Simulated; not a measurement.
# The (100) face of NaBi (slab Na3Bi2): surface electronic structure, part 3 of 3

Wanted: the bands by layer, the work function or ionisation potential, and valence spectra of the (100) face of NaBi (slab Na3Bi2).

DFT, PBEsol, plane-wave PAW, default files, scalar-relativistic (the session's first sound run).

So far, work function, upper face (eV): step 2 (relaxing the atoms) 2.44; step 3 (bands by layer) 2.43.

## 4. With spin–orbit coupling

This step: DFT, PBEsol, plane-wave PAW, default files, with spin-orbit coupling.

Spin–orbit coupling splits and shifts levels of heavy atoms, so the bands are solved again with spinors.

input.yaml

```yaml
crystal:
  lattice:
    - [3.40520362, 0.0, 0.0]
    - [0.0, 4.86713862, 0.0]
    - [0.0, 0.0, 22.81040724]
  atoms:
    - { symbol: Na, position: [0.5, 0.5, 0.6398472409] }
    - { symbol: Bi, position: [1.0, 1.0, 0.5751234145] }
    - { symbol: Na, position: [0.5, 0.5, 0.5] }
    - { symbol: Bi, position: [1.0, 1.0, 0.4248765855] }
    - { symbol: Na, position: [0.5, 0.5, 0.3601527591] }
kpoints:
  mp_grid: { grid: [12, 8, 1] }
  band_path:
    path:
      - [0.5, 0.0, 0.0]
      - [0.0, 0.0, 0.0]
      - [0.0, 0.5, 0.0]
      - [0.5, 0.5, 0.0]
      - [0.5, 0.0, 0.0]
    npoints: 15
scf:
  occupations: { method: fermi_dirac, width: 0.05 }
  n_extra_bands: 16
hamiltonian:
  xc: pbesol
  pseudopotentials: { kind: paw_fr }
output:
  forces: true
  write_potential: true
  volumetric_format: []
  fatbands: true
magnetization:
  noncollinear: true
  spin_orbit: true
```

Run with:

```bash
dft run input.yaml --threads 2 --pin off --max-ram 4096MiB --backend cpu --events-out ev --progress --plain --runs-dir out
```

Numbers of over 12 decimals in the logs are rounded to 6 here.

What it wrote:

```text
[...]
non-collinear run that drives no moment, with spin-orbit: no starting moment large enough to seed its density (crystal.atoms[].spin), no starting occupations that ask for one, no magnetisation constraint and no magnetic field, so the semilocal B_xc is pinned to zero
Crystal: 5 atoms, lattice volume = 378.051 Å³
Basis set: ecut = 420 eV, 7363 PW (Γ), exchange–correlation on 48×72×320 points (8 copies of the dense FFT grid, shifted against one another)
Bands: 73, of which v1, the nominal top of the filled ones, is band 57 counted from 1 (56 counted from 0)
Symmetry: 8 space group operations + 8 with time reversal
[...]
k-points: 35 of 96
Projection manifold: j_resolved (fully-relativistic pseudo-atomic orbitals)
[...]
SCF iter   1: F=—  HF=-28995.482720 eV  |F-HF|=—  |Δ(HF+E_count)|=         —  Δρ=1.06e-2  dr2=3.64e0  dr2_m=0.00e0 (ungated)  ethr=3.10e-3  |M|=0.00e0 ∫|m|=0.00e0 μB  |m|>n=0.0e0 m-floor=0.0e0 τ_xc=0.0e0  β_m=1.00  ⟨swp⟩=10.4  Hψ=13518  notcnv=0  defer=115
[...]
spin=Noncollinear: LDOS preconditioning applied to the charge; magnetization (m_x, m_y, m_z) channels mix plain (no charge-response kernel on spin).
SCF iter   2: F=—  HF=-28995.972516 eV  |F-HF|=—  |Δ(HF+E_count)|=   4.90e-1  Δρ=1.32e-2  dr2=1.49e1  dr2_m=0.00e0 (ungated)  ethr=3.10e-3  |M|=0.00e0 ∫|m|=0.00e0 μB  |m|>n=0.0e0 m-floor=0.0e0 τ_xc=0.0e0  β_m=0.56  ⟨swp⟩=6.8  Hψ=6246  notcnv=0  defer=302  recentre
[...]
SCF iter  10: F=-28994.475267 eV  HF=-28994.475267 eV  |F-HF|=1.60e-8  |Δ(HF+E_count)|=   4.36e-7  Δρ=2.11e-6  dr2=3.95e-8  dr2_m=0.00e0 (ungated)  ethr=1.75e-10  |M|=0.00e0 ∫|m|=0.00e0 μB  |m|>n=0.0e0 m-floor=0.0e0 τ_xc=0.0e0  ⟨swp⟩=24.7  Hψ=25893  notcnv=0
SCF 1 converged in 10 iterations: F = -28994.475267 eV  dr2 = 3.95e-8
  Residual-converged pass: ⟨swp⟩=1.1  Hψ=2705  notcnv=0  max |occ|·‖R‖ = 6.9e-9 eV (tolerance 1.0e-8 eV)  dr2=3.95e-8  dr2_m=0.00e0 (ungated)  dr2_onsite=3.48e-9  max |Δocc| = 3.4e-11
[...]
SCF converged after 10 iterations
Magnetization: |M| = 0.0000 μB,  M = (+0.0000, +0.0000, +0.0000) μB
Absolute magnetization: 0.0000 μB (∫|m|)
  site 0: m = (+0.0000, +0.0000, +0.0000) μB, |m| = 0.0000 μB  (R = 1.32 Å)
  site 1: m = (+0.0000, +0.0000, +0.0000) μB, |m| = 0.0000 μB  (R = 1.37 Å)
  site 2: m = (+0.0000, +0.0000, +0.0000) μB, |m| = 0.0000 μB  (R = 1.32 Å)
  site 3: m = (+0.0000, +0.0000, +0.0000) μB, |m| = 0.0000 μB  (R = 1.37 Å)
  site 4: m = (+0.0000, +0.0000, +0.0000) μB, |m| = 0.0000 μB  (R = 1.32 Å)
Free energy (F): -28994.475267 eV
[...]
Internal energy: -28994.464071 eV  (E = F + TS)
E sigma→0 (E₀):  -28994.469669 eV
Entropy (-TS):   -0.011196 eV (-2.239 meV/atom)
Fermi energy:    1.127578 eV
[...]
--- Forces (eV/Å), atoms counted from 1 ---
  atom   1  Na     0.00000000     0.00000000     0.00456559
  atom   2  Bi     0.00000000     0.00000000     0.16646343
  atom   3  Na     0.00000000     0.00000000     0.00000000
  atom   4  Bi     0.00000000     0.00000000    -0.16646343
  atom   5  Na    -0.00000000     0.00000000    -0.00456559
  max |Σ_I F_I| component: 5.20e-18 eV/Å
--- Band table (eV; the first three rows and the last of 35) ---
  k-point 0: bands = [... 53 lower, -0.1498, 0.0193, 0.0193, 1.1023, 1.1023, 2.2144, 2.2144, 2.3466, ... 12 higher]
  k-point 1: bands = [... 53 lower, -0.5729, -0.0068, -0.0068, 1.4132, 1.4132, 2.3460, 2.3460, 2.7754, ... 12 higher]
  k-point 2: bands = [... 53 lower, -1.1783, 0.1096, 0.1096, 1.6760, 1.6760, 2.4422, 2.4422, 3.4130, ... 12 higher]
  k-point 34: bands = [... 53 lower, -0.7692, -0.2323, -0.2323, 0.4714, 0.4714, 2.5584, 2.5584, 2.6661, ... 12 higher]
```

Run time: 7.8 min. Hardware: 2 threads of Arm Neoverse V2, shared host; peak memory 2.2 GiB.

This step gave:

| Quantity | Value |
| --- | --- |
| free energy | -28994.4753 eV |
| energy at zero smearing | -28994.4697 eV |
| smearing term TS | 0.01120 eV |
| Fermi energy | 1.128 eV |
| work function, upper face | 2.312 eV |
| work function, lower face | 2.312 eV |

The electronic bands at the labelled points (eV, zero at the Fermi level; # counts the bands kept):

```csv
point,#7,#8,#9,#10,#11,#12,#13,#14
X,-0.33,-0.33,0.89,0.89,1.07,1.07,2.27,2.27
0.53 of the way,-0.65,-0.65,-0.55,-0.55,0.36,0.36,0.82,0.82
Γ,-1.11,-1.11,-0.03,-0.03,1.09,1.09,1.22,1.22
0.53 of the way,-0.99,-0.99,0.57,0.57,1.32,1.32,2.24,2.24
Y,-0.63,-0.63,0.51,0.51,1.12,1.12,2.19,2.19
0.53 of the way,-1.35,-1.35,-0.32,-0.32,0.46,0.46,1.40,1.40
S,-1.36,-1.36,-0.66,-0.66,1.43,1.43,1.54,1.54
0.47 of the way,-1.35,-1.35,-0.25,-0.25,1.25,1.25,2.24,2.24
X,-0.33,-0.33,0.89,0.89,1.07,1.07,2.27,2.27
```

Side by side:

```csv
quantity,this run,base run,difference
"work function, upper face (eV)",2.3118,2.4265,-0.115
"work function, lower face (eV)",2.3118,2.4265,-0.115
```

One result that differs is the work function, upper face, 2.31 eV against 2.43 eV.

## 5. A slab without images along the normal

This step: DFT, PBEsol, plane-wave PAW, default files, scalar-relativistic.

Cutting the Coulomb interaction along the normal removes the images by another route.

input.yaml

```yaml
crystal:
  lattice:
    - [3.40520362, 0.0, 0.0]
    - [0.0, 4.86713862, 0.0]
    - [0.0, 0.0, 22.81040724]
  atoms:
    - { symbol: Na, position: [0.5, 0.5, 0.6398472409] }
    - { symbol: Bi, position: [1.0, 1.0, 0.5751234145] }
    - { symbol: Na, position: [0.5, 0.5, 0.5] }
    - { symbol: Bi, position: [1.0, 1.0, 0.4248765855] }
    - { symbol: Na, position: [0.5, 0.5, 0.3601527591] }
  periodic: [true, true, false]
kpoints:
  mp_grid: { grid: [12, 8, 1] }
scf:
  occupations: { method: fermi_dirac, width: 0.05 }
  n_extra_bands: 8
hamiltonian:
  xc: pbesol
  pseudopotentials: { kind: paw }
output:
  forces: true
  write_potential: true
  volumetric_format: []
  dos:
    projected: true
    de: 0.05
    e_range: [-30, 12]
    method: { smearing: { sigma: 0.15, scheme: gaussian } }
```

What it wrote:

```text
Warning: crystal.periodic: the lattice vector that does not repeat stood 0.000° off the slab's normal, 22.810 Å along it as the deck builds it. The run solves the slab on a vector along the normal, 36.560 Å long, with every atom where it was (on the deck's vector they left 16.43 Å outside them, and the widest stretch free of ions among them is 1.71 Å). A fractional position that the run reports is one of the run's ce [...]
crystal.periodic: the lattice vector that does not repeat stood 0.000° off the slab's normal, 22.810 Å along it as the deck builds it. The run solves the slab on a vector along the normal, 36.560 Å long, with every atom where it was (on the deck's vector they left 16.43 Å outside them, and the widest stretch free of ions among them is 1.71 Å). A fractional position that the run reports is one of the run's cell, which [...]
[...]
Crystal: 5 atoms, lattice volume = 605.929 Å³
Basis set: ecut = 420 eV, 11781 PW (Γ), exchange–correlation on 48×72×500 points (8 copies of the dense FFT grid, shifted against one another)
Bands: 37, of which v1, the nominal top of the filled ones, is band 29 counted from 1 (28 counted from 0)
Symmetry: 8 space group operations
[...]
k-points: 35 of 96
[...]
SCF iter   1: F=—  HF=-28912.567079 eV  |F-HF|=—  |Δ(HF+E_count)|=         —  Δρ=1.70e-3  dr2=1.17e-1  ethr=1.77e-3  ⟨swp⟩=12.3  Hψ=7177  notcnv=0  defer=18
[...]
SCF iter   7: F=-28912.544721 eV  HF=-28912.544721 eV  |F-HF|=3.35e-8  |Δ(HF+E_count)|=   6.45e-7  Δρ=1.25e-6  dr2=1.13e-8  ethr=1.75e-10  ⟨swp⟩=28.4  Hψ=13194  notcnv=0
SCF 1 converged in 7 iterations: F = -28912.544721 eV  dr2 = 1.13e-8
[...]
WARN: The input density's exchange-correlation potential varies sharply where the density is thin. Do not read a vacuum level from v_tot or v_xc, or from such a field of the output density. On a cell that repeats whose density bears no net charge and no dipole along the vacuum's axis use v_es (v_loc + v_h of the components); under efield.dipole_correction with no amplitude use v_es + v_field, which holds any external [...]
SCF converged after 7 iterations
Free energy (F): -28912.544721 eV
[...]
Internal energy: -28912.531149 eV  (E = F + TS)
E sigma→0 (E₀):  -28912.537935 eV
Entropy (-TS):   -0.013572 eV (-2.714 meV/atom)
Fermi energy:    -2.426657 eV
[...]
--- Forces (eV/Å), atoms counted from 1 ---
  atom   1  Na     0.00000000     0.00000000    -0.01995766
  atom   2  Bi     0.00000000     0.00000000     0.06038472
  atom   3  Na     0.00000000     0.00000000     0.00000000
  atom   4  Bi     0.00000000     0.00000000    -0.06038472
  atom   5  Na     0.00000000     0.00000000     0.01995766
  max |Σ_I F_I| component: 6.94e-18 eV/Å
--- Band table (eV; the first three rows and the last of 35) ---
  k-point 0: bands = [... 25 lower, -4.0621, -3.7309, -3.2832, -2.3069, -1.1675, -0.9730, -0.3883, 0.1284, ... 4 higher]
  k-point 1: bands = [... 25 lower, -4.6580, -3.9827, -3.4054, -1.9343, -0.8860, -0.6539, 0.1330, 0.2040, ... 4 higher]
  k-point 2: bands = [... 25 lower, -5.5084, -4.6651, -3.2443, -1.6667, -0.8037, 0.0468, 0.4561, 0.4572, ... 4 higher]
  k-point 34: bands = [... 25 lower, -5.1977, -4.1875, -3.4937, -3.3618, -0.8279, -0.7571, 0.0921, 0.7922, ... 4 higher]
  the weakly bound empty levels are not read free of the cell's end (no_gap_told)
```

Run time: 27 s. Hardware: 2 threads; peak memory 1 GiB.

This step gave:

```yaml
free_energy: -28912.5447 eV
energy_at_zero_smearing: -28912.5379 eV
smearing_term_ts: 0.01357 eV
fermi_energy: -2.427 eV
dos_at_the_fermi_level: 1.712 states/eV/cell
work_function_upper_face: 2.427 eV
work_function_lower_face: 2.427 eV
```

The planar mean, electrostatic potential oscillates, so the rows of the table below give means over windows of 2.05 Å about each position, cut where the curve ends. Its maxima inside the range that stand out by 2 % of the span (Å: eV): 8.8: -2.59, 10.8: -0.981, 12.0: -0.976, 14.0: -2.59. Its minima: 8.2: -3.95, 9.7: -10.8, 11.4: -3.60, 13.2: -10.8, 14.6: -3.94.

From the Fermi level. Planar mean, electrostatic potential against z; means over each step:

```csv
z (Å),"planar mean, electrostatic potential (eV)"
1.02,2.43
3.07,2.43
5.12,2.38
7.17,0.555
9.22,-6.48
11.28,-2.25
13.32,-6.46
15.37,-0.210
17.42,2.35
19.47,2.42
21.52,2.43
23.57,2.43
25.62,2.43
27.67,2.43
29.72,2.43
31.77,2.43
33.82,2.43
35.87,2.43
```

Side by side:

```csv
quantity,this run,base run,difference
"work function, upper face (eV)",2.4266,2.4265,1.0e-4
"work function, lower face (eV)",2.4266,2.4265,1.0e-4
DOS at the Fermi level (states/eV/cell),1.7125,1.7128,-3.0e-4
```

The work function move by 0.00 eV at most against the base run, and the converged energy is the same to the last digits.

## 6. Results

| Property | Result |
| --- | --- |
| work function | 2.43 eV |
| states held at the top | -0.94 eV at S (41 % on each face); 0.95 eV at X (40 % on each face); 1.32 eV at Y (46 % on each face); 2.06 eV at Γ (39 % on each face) |

In words: The Fermi level of the (100) face of NaBi (slab Na3Bi2) lies 2.43 eV below the vacuum. 7 levels of weight over 0.3 between −3.0 and 3.0 eV at the labelled points keep to the outer layers (over 36 % in the top region, under 6 % in the middle), as surface states do (in so thin a slab a quantum-well level with a node in the middle can look the same); of these the nearest to the zero is at -0.94 eV (S). At 21.2 eV the valence spectrum has its highest listed peaks within 10.8 eV at 0.4 eV (Bi 6p), 1.0 eV (Bi 6p), 1.6 eV (Bi 6p), 2.5 eV (Bi 6p) and 10.4 eV (Bi 6s). At 1486.7 eV the valence spectrum has its highest listed peaks within 13 eV at 1.0 eV (Bi 6p), 1.6 eV (Bi 6p), 2.5 eV (Bi 6p), 10.4 eV (Bi 6s) and 11.2 eV (Bi 6s), and the deeper Bi 5d line at 22.2 eV is higher still (without the spin–orbit splitting that a measurement shows). The shell named is the one with most of the intensity, cross sections included, not always the one with most states there. With spin-orbit coupling on, the work function moves from 2.43 to 2.31 eV. With Coulomb interaction cut along the normal, the work function stays within 0.02 eV. The structure comes from a computed Materials Project entry, not from a measurement. Semilocal functionals put filled localised shells such as Bi 5d too near the top of the filled states. Small or evenly spaced maxima in the DOS and spectra can be ripples of the k-mesh or the slab's few quantum-well levels. The slab's own atoms span 6.4 Å, so bulk bands appear as a few quantum-well levels, and states of the two faces can mix.

[Logs are printed without paths, hosts, clocks, repeated set-up lines and the standing remarks that a program may print on its own settings, such as how far it seeks lower states.]

[Hosts, paths, dates, database ids (printed as entryN), source tags and the programs' standing remarks are cut or masked in the printed files.]

[Maps of the electrostatic potential energy from the program leave out the sawtooth potential of an applied field or a dipole correction, so their vacuum need not be flat; work functions include it.]
